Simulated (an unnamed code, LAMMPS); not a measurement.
**A frame of liquid Na(Cl,I) from 1300 K (64 atoms): geometry optimisation**

Aim: bring a frame of liquid Na(Cl,I) from 1300 K (64 atoms) to a nearby minimum of the energy and see what moves.

Program: the unnamed code. Level of theory: Kohn-Sham DFT, PBE, PAW (set soft_2, large core), plane waves. Results are calculated unless marked as measured.

**1. The starting structure**

The cell holds 64 atoms: 32 Na, 17 Cl and 15 I. Cell: a = 13.814 Å, b = 13.814 Å, c = 13.814 Å, α = 90.0°, β = 90.0°, γ = 90.0°. 64 atoms (32 Na, 17 Cl, 15 I) placed at random at 2.04 g/cm³, melted at 1800 K for 10 ps at fixed volume with the Lennard-Jones and Coulomb ion parameters for SPC/E (Joung and Cheatham, J. Phys. Chem. B 112, 9020 (2008)), full charges. Snapshot at the end of a hold of 20 ps at 1300 K and fixed volume.

Limits known from the start: The starting topology of bonds comes from the classical model. The ion parameters were fitted for water, not for melts, so the starting structure of this cell may lie well off the real melt's. Only the Γ point is sampled, in a cell whose shortest periodic width is 14 Å. The levels lack spin–orbit coupling, which is large for the heavy elements here.

**2. The classical run that made the cell**

A classical potential supplies the starting structure, since it reaches far longer times than DFT.

This step: classical MD, Lennard-Jones and Coulomb ion parameters for SPC/E (Joung and Cheatham, J. Phys. Chem. B 112, 9020 (2008)), full charges (LAMMPS 22 Jul 2025 - Update 4).

File in.lmp:

```
# melt-quench of Na32Cl17I15
units metal
atom_style charge
boundary p p p
region box block 0 13.8144 0 13.8144 0 13.8144
create_box 3 box
mass 1 22.9898   # Na
mass 2 35.4500   # Cl
mass 3 126.9045   # I
create_atoms 1 random 32 246024 NULL overlap 2.2 maxtry 2000
create_atoms 2 random 17 246031 NULL overlap 2.2 maxtry 2000
create_atoms 3 random 15 246038 NULL overlap 2.2 maxtry 2000
pair_style lj/cut/coul/long 9.0
pair_modify mix arithmetic tail yes
pair_coeff 1 1 0.015292 2.1595   # Na
pair_coeff 2 2 0.000554 4.8305   # Cl
pair_coeff 3 3 0.001855 5.2011   # I
set type 1 charge 1
set type 2 charge -1
set type 3 charge -1
kspace_style pppm 1.0e-4
neigh_modify delay 0 every 1 check yes
thermo_style custom step time temp pe press density
thermo_modify norm yes
timestep 0.002
thermo 100
min_style cg
minimize 1e-4 1e-4 200 2000
reset_timestep 0
velocity all create 1800 246025 mom yes dist gaussian
fix lim all nve/limit 0.05
fix lan all langevin 1800 1800 0.2 246026 zero yes
thermo 500
run 1000 post no
# [... 10 lines left out ...]
compute msd all msd com yes
thermo 2500
fix md all nvt temp 1300 1300 0.2
run 10000 post no
print "== T1300: mean square displacement over the hold $(c_msd[4]:%.2f) A^2"
unfix md
uncompute msd
write_dump all custom T1300.dump id type xs ys zs modify sort id
```

Run with:

```sh
lmp -in in.lmp -log none -nocite
```

Numbers of over 12 decimals in the logs are rounded to 6 here.

The log of the run:

```text
LAMMPS (22 Jul 2025 - Update 4)
Created orthogonal box = (0 0 0) to (13.8144 13.8144 13.8144)
Created 32 atoms
Created 17 atoms
Created 15 atoms
PPPM initialization ...
  G vector (1/distance) = 0.30477015
  grid = 9 9 9
  estimated relative force accuracy = 7.9211824e-05
   Step          Time           Temp          PotEng         Press         Density
         0   0              0              3.6537897      787477.88      2.0419796
       100   0.2            0             -3.704635      -5426.6289      2.0419796
       110   0.22           0             -3.7132304     -5050.0874      2.0419796
Minimization stats:
  Stopping criterion = energy tolerance
  Energy initial, next-to-last, final =
      3.65378972603027  -3.71293562706746  -3.71323038268034
  Force two-norm initial, final = 575.39789 0.30448742
  Iterations, force evaluations = 110 125
[... 8 lines left out ...]
      2499   4.998          1830.0158     -3.4954531      7908.5079      2.0419796
      3332   6.664          2010.2792     -3.4567443      8058.704       2.0419796
      4165   8.33           1505.3552     -3.4793009      5319.7991      2.0419796
      4998   9.996          1598.5277     -3.4881429      6876.5689      2.0419796
[... 2 lines left out ...]
   Step          Time           Temp          PotEng         Press         Density
[... 5 lines left out ...]
   Step          Time           Temp          PotEng         Press         Density
[... 2 lines left out ...]
     12500   25             1432.4541     -3.5171069      10286.212      2.0419796
     15000   30             1449.0991     -3.5303133      11444.529      2.0419796
     17500   35             1033.2649     -3.5331384      4098.3791      2.0419796
     18500   37             1406.303      -3.5702268      1570.349       2.0419796
== T1300: mean square displacement over the hold 60.15 A^2
```

**3. Single point at the start**

The forces at the start show how far the geometry lies from a minimum of this functional.

File input.yaml:

```yaml
crystal:
  lattice:
    - [13.8144, 0.0, 0.0]
    - [0.0, 13.8144, 0.0]
    - [0.0, 0.0, 13.8144]
  atoms:
    - { symbol: Na, position: [0.33819, 0.18257, 0.23216] }
    - { symbol: Na, position: [0.9103, 0.45841, 0.9168] }
    - { symbol: Na, position: [0.15836, 0.97428, 0.6594] }
    - { symbol: Na, position: [0.17066, 0.41658, 0.1333] }
    - { symbol: Na, position: [0.5664, 0.83814, 0.65386] }
    - { symbol: Na, position: [0.34524, 0.61382, 0.77604] }
    - { symbol: Na, position: [0.54987, 0.29121, 0.03677] }
    - { symbol: Na, position: [0.3665, 0.6437, 0.48855] }
    - { symbol: Na, position: [0.88026, 0.44216, 0.53695] }
    - { symbol: Na, position: [0.94014, 0.14984, 0.19269] }
    - { symbol: Na, position: [0.75274, 0.23081, 0.79239] }
    - { symbol: Na, position: [0.11398, 0.73117, 0.97412] }
    - { symbol: Na, position: [0.86451, 0.94143, 0.42109] }
    - { symbol: Na, position: [0.67117, 0.03253, 0.00117] }
    - { symbol: Na, position: [0.4141, 0.07047, 0.87484] }
    - { symbol: Na, position: [0.63097, 0.17037, 0.42114] }
    - { symbol: Na, position: [0.56329, 0.93641, 0.26007] }
    - { symbol: Na, position: [0.02424, 0.6381, 0.29929] }
    - { symbol: Na, position: [0.7531, 0.72512, 0.44455] }
    - { symbol: Na, position: [0.75209, 0.53497, 0.1643] }
    - { symbol: Na, position: [0.25463, 0.87662, 0.41522] }
    - { symbol: Na, position: [0.04691, 0.70146, 0.56444] }
    - { symbol: Na, position: [0.35256, 0.82218, 0.12906] }
    - { symbol: Na, position: [0.67789, 0.56276, 0.72908] }
    - { symbol: Na, position: [0.91221, 0.76132, 0.82326] }
    - { symbol: Na, position: [0.57457, 0.45064, 0.42119] }
    - { symbol: Na, position: [0.24143, 0.19486, 0.4826] }
    - { symbol: Na, position: [0.89832, 0.86163, 0.13374] }
    - { symbol: Na, position: [0.04086, 0.02964, 0.91572] }
    - { symbol: Na, position: [0.46749, 0.28484, 0.71228] }
    - { symbol: Na, position: [0.12516, 0.44377, 0.6624] }
    - { symbol: Na, position: [0.54559, 0.71537, 0.98402] }
    - { symbol: Cl, position: [0.05034, 0.53082, 0.48379] }
    - { symbol: Cl, position: [0.39634, 0.99363, 0.30696] }
    - { symbol: Cl, position: [0.86796, 0.53513, 0.72683] }
    - { symbol: Cl, position: [0.55335, 0.72091, 0.7949] }
    - { symbol: Cl, position: [0.49531, 0.92983, 0.99202] }
    - { symbol: Cl, position: [0.58067, 0.1683, 0.85105] }
    - { symbol: Cl, position: [0.78917, 0.0247, 0.24895] }
    - { symbol: Cl, position: [0.07569, 0.88488, 0.48775] }
    - { symbol: Cl, position: [0.87016, 0.78454, 0.30476] }
    - { symbol: Cl, position: [0.85808, 0.77264, 0.60003] }
    - { symbol: Cl, position: [0.33843, 0.45364, 0.65058] }
    - { symbol: Cl, position: [0.32324, 0.81344, 0.60119] }
    - { symbol: Cl, position: [0.82314, 0.89315, 0.95394] }
    - { symbol: Cl, position: [0.08058, 0.88479, 0.7877] }
    - { symbol: Cl, position: [0.59768, 0.6251, 0.53106] }
    - { symbol: Cl, position: [0.1631, 0.61432, 0.77476] }
    - { symbol: Cl, position: [0.77843, 0.4605, 0.3444] }
    - { symbol: I, position: [0.27395, 0.67894, 0.27792] }
    - { symbol: I, position: [0.3276, 0.09706, 0.6777] }
    - { symbol: I, position: [0.05872, 0.20789, 0.62287] }
    - { symbol: I, position: [0.69937, 0.4894, 0.96666] }
    - { symbol: I, position: [0.99963, 0.58498, 0.0894] }
    - { symbol: I, position: [0.43575, 0.27899, 0.41826] }
    - { symbol: I, position: [0.31261, 0.19372, 0.02631] }
    - { symbol: I, position: [0.66084, 0.31774, 0.62126] }
    - { symbol: I, position: [0.60773, 0.71282, 0.22039] }
    - { symbol: I, position: [0.34148, 0.6213, 0.01231] }
    - { symbol: I, position: [0.10289, 0.91616, 0.0866] }
    - { symbol: I, position: [0.56946, 0.17858, 0.20084] }
    - { symbol: I, position: [0.10143, 0.24723, 0.28947] }
    - { symbol: I, position: [0.65382, 0.959, 0.49417] }
    - { symbol: I, position: [0.88112, 0.2572, 0.98169] }
kpoints:
  mp_grid: { grid: [1, 1, 1] }
hamiltonian:
  xc: pbe
  pseudopotentials: { kind: paw, core: large }
scf:
  occupations: { method: fixed }
output:
  forces: true
  stress: true
  populations: true
  dos:
    method: { smearing: { sigma: 0.15 } }
    de: 0.1
    projected: { site_lists: { Cl: [Cl], I: [I], Na: [Na] } }
  eigenvalues: true
```

Run with:

```sh
dft run input.yaml --threads 4 --pin off --max-ram 8192MiB --backend cpu --events-out ev --progress --plain --runs-dir out
```

The log of the run:

```text
Engine: dft, x86_64-unknown-linux-gnu
Pseudopotentials: kind: paw
Pseudopotential: Na, paw, valence charge 9, recommended cutoff 420 eV (normal), Na.paw
Pseudopotential: Cl, paw, valence charge 7, recommended cutoff 420 eV (normal), Cl.paw
Pseudopotential: I, paw, valence charge 7, recommended cutoff 420 eV (normal), I.paw#standard-large-core
[... 5 lines on functional and potentials left out ...]
Crystal: 64 atoms, lattice volume = 2636.308 Å³
Basis set: ecut = 420 eV, 51483 PW (Γ), exchange–correlation on 192×192×192 points (8 copies of the dense FFT grid, shifted against one another)
Bands: 320, of which v1, the nominal top of the filled ones, is band 256 counted from 1 (255 counted from 0)
Symmetry: 1 space group operations
Space group: P1 (ITA 1), of the structure as read, at distance tolerance 1.4e-4 Å
k-points: 1
[... 7 lines on functional and potentials left out ...]
Initial density: superposition of atomic densities (chi_scale 0.1, normalization cell, long waves kept (reshape's long-wave potential 0.65 eV rms))
Initial wavefunctions: pseudopotential atomic-orbital guess
Functional: x = pbe(κ = 0.804, μ = 0.219515), c = pbe(β = 0.066725)
SCF iter   1: F=—  HF=-143546.921785 eV  |F-HF|=—  |Δ(HF+E_count)|=         —  Δρ=4.73e-2  dr2=6.23e1  ethr=3.10e-3  ⟨swp⟩=6.0  Hψ=1006  notcnv=0  defer=61
preconditioner: auto → Resta (q_TF=auto, 2.076 Å⁻¹)  ε∞=3.9  [insulator: Δε(μ)=0.456 eV  Ē_g=5.934 eV  n_scr=388 (ndim 8)  ℏωp=10.0 eV  f_vac=0.118  ε∞_Penn≈3.9]
SCF iter   2: F=—  HF=-143523.440664 eV  |F-HF|=—  |Δ(HF+E_count)|=    2.35e1  Δρ=1.59e-2  dr2=1.08e1  ethr=3.10e-3  ⟨swp⟩=3.0  Hψ=632  notcnv=0  defer=62
SCF iter   3: F=—  HF=-143519.486099 eV  |F-HF|=—  |Δ(HF+E_count)|=    3.95e0  Δρ=5.13e-3  dr2=1.74e0  ethr=2.10e-3  ⟨swp⟩=3.0  Hψ=594  notcnv=0  defer=62
SCF iter   4: F=—  HF=-143519.118530 eV  |F-HF|=—  |Δ(HF+E_count)|=   3.68e-1  Δρ=1.27e-3  dr2=1.17e-1  ethr=3.41e-4  ⟨swp⟩=4.0  Hψ=365  notcnv=0  defer=62
SCF iter   5: F=—  HF=-143519.176410 eV  |F-HF|=—  |Δ(HF+E_count)|=   5.79e-2  Δρ=6.98e-4  dr2=2.04e-2  ethr=2.28e-5  ⟨swp⟩=3.0  Hψ=490  notcnv=0  defer=62
SCF iter   6: F=—  HF=-143519.194857 eV  |F-HF|=—  |Δ(HF+E_count)|=   1.84e-2  Δρ=1.65e-4  dr2=1.62e-3  ethr=3.98e-6  ⟨swp⟩=3.0  Hψ=596  notcnv=0  defer=62
SCF iter   7: F=—  HF=-143519.197709 eV  |F-HF|=—  |Δ(HF+E_count)|=   2.85e-3  Δρ=5.23e-5  dr2=1.48e-4  ethr=3.17e-7  ⟨swp⟩=3.0  Hψ=486  notcnv=0  defer=62
SCF iter   8: F=—  HF=-143519.197916 eV  |F-HF|=—  |Δ(HF+E_count)|=   2.07e-4  Δρ=2.05e-5  dr2=1.61e-5  ethr=2.89e-8  ⟨swp⟩=2.0  Hψ=499  notcnv=0  defer=62
SCF iter   9: F=—  HF=-143519.199399 eV  |F-HF|=—  |Δ(HF+E_count)|=   1.48e-3  Δρ=9.90e-6  dr2=2.59e-6  ethr=3.14e-9  ⟨swp⟩=2.0  Hψ=575  notcnv=0  defer=62
SCF iter  10: F=—  HF=-143519.199401 eV  |F-HF|=—  |Δ(HF+E_count)|=   1.60e-6  Δρ=3.09e-6  dr2=3.50e-7  ethr=5.06e-10  ⟨swp⟩=2.0  Hψ=517  notcnv=0  defer=62
SCF iter  11: F=-143519.199401 eV  HF=-143519.199401 eV  |F-HF|=1.26e-8  |Δ(HF+E_count)|=   2.85e-7  Δρ=1.10e-6  dr2=3.75e-8  ethr=1.95e-11  ⟨swp⟩=23.0  Hψ=2517  notcnv=0
SCF 1 converged in 11 iterations: F = -143519.199401 eV  dr2 = 3.75e-8
  greatest PAW one-centre occupation: 0.999 electrons in one spin orbital (limit 2), on the Na atom at site 2 (counted from 0), in its partial waves of l = 0
SCF converged after 11 iterations
Free energy (F): -143519.199401 eV
Harris-Foulkes:  -143519.199401 eV  (|F-HF|=1.26e-8)
Internal energy: -143519.199401 eV  (E = F + TS)
E sigma→0 (E₀):  -143519.199401 eV
Fermi energy:    -0.003744 eV
--- Per-component energies (eV) ---
  E_band       = -8777.921881
  E_kinetic    = 7951.749866
  E_local      = -61815.162767  (includes V_loc(G=0)·N_el)
  E_nonlocal   = 5417.480745
  E_hartree    = 23061.299787
  E_xc         = -9525.175515
  E_vxc        = -5287.357111  (∫ρ·V_xc dr)
  E_paw        = -87277.611344  (= ΣΔE_a)
  E_vpaw       = -1167.224547  (= ΣTr[D̂ρ^β])
  E_aug_tail   = 0.001158  (compensation charges beyond the density's cutoff)
  E_ewald      = -21331.781331
  E_smearing   = -0.000000  (= −TS)
  E_closure    = -0.000000  (closes the sum)
  Σ components = -143519.199401   (vs F -143519.199401, Δ=0.00e0)
--- Forces (eV/Å), atoms counted from 1 ---
  atom   1  Na     0.19562452    -0.36747767     0.33497922
  atom   2  Na     0.00408834     0.25462152    -0.32428624
  atom   3  Na     0.04888712    -0.05562788    -0.79887210
  atom   4  Na     0.03344783    -0.04809776     0.02175851
  atom   5  Na    -0.25178110    -0.07901944    -0.29396454
  atom   6  Na     0.32606519     0.08379249    -0.06767642
  atom   7  Na    -0.09168297     0.23719120    -0.64294739
  atom   8  Na     0.10852981     0.15045184     0.30967627
  atom   9  Na    -0.09174405     0.11503966    -0.15081480
  atom  10  Na    -0.39830382    -0.16797671    -0.05498912
  atom  11  Na     0.13569292    -0.00172019     0.13944942
  atom  12  Na     0.61686685    -0.10562156    -0.47938260
  atom  13  Na     0.28561417    -0.14399155     0.08724859
  atom  14  Na    -0.12891708    -0.20283397     0.03912052
[...]
atom  63  I     -0.04725618     0.10416004    -0.05882966
  atom  64  I      0.18094883    -0.64239008     0.00864566
  max |Σ_I F_I| component: 9.55e-5 eV/Å
--- Stress (GPa, compression-positive) ---
       -0.689973       0.081891      -0.167366
        0.081891      -1.013575      -0.064157
       -0.167366      -0.064157      -0.530080
  P = ⅓ Tr σ = -0.7445 GPa (-7.445 kbar)
--- Band table (eV) ---
  k-point 0: bands = ["-52.6132", "-51.7501", "-51.7161", "-51.6999", [... 304 levels ...], "6.3412", "6.3671", "6.3869", "6.4389", "6.4630", "6.5092", "6.5714", "6.5942", "6.6355", "6.6634", "6.7231", "6.7640"]
--- Löwdin populations: 64 sites ---
  site symbol       q [e]
     0     Na      8.3468
     1     Na      8.3217
     2     Na      8.3026
[...]
63      I      7.6326
  spilling = 0.002620 (of n_electrons = 512.000000)
```

It took 26 s on 4 threads of AMD EPYC 7R13 (Zen 3), shared host; peak memory 2.7 GiB; 95 s of CPU time.

In the SCF lines HF is the Harris–Foulkes energy and dr2 the Hartree energy of the density residual, in eV; the loop may stop once dr2 is under the threshold and the program's other checks hold. Hψ counts applications of the Hamiltonian.

The program notes that potentials were chosen by core size.

Numbers from this run:

```yaml
free_energy: -143519.1994 eV
free_energy_per_atom: -2242.4875 eV/atom
scf_cycles: 11
pressure: -0.7445 GPa
r_m_s_force_component: 0.2851 eV/Å
longest_force: 1.282 eV/Å
fermi_energy: -0.003744 eV
spacing_of_highest_filled_and_lowest_empty_level: 2.508 eV
spilling_of_the_projection: 0.00262
```

The r.m.s. force component of 0.29 eV/Å and the pressure of -0.74 GPa set the starting point.

Length of the force by element:

```tsv
element	coordination	atoms	mean length of the force (eV/Å)	spread	least	most
Cl	all	17	0.470	0.319	0.0981	1.28
I	all	15	0.464	0.16	0.129	0.698
Na	all	32	0.413	0.179	0.0625	0.802
```

(Continued in part 2 of 3.)

[Logs are printed without paths, hosts, clocks, repeated set-up lines and the standing remarks that a program may print on its own settings, such as how far it seeks lower states.]

[Hosts, paths, dates, database ids (printed as entryN), source tags and the programs' standing remarks are cut or masked in the printed files.]
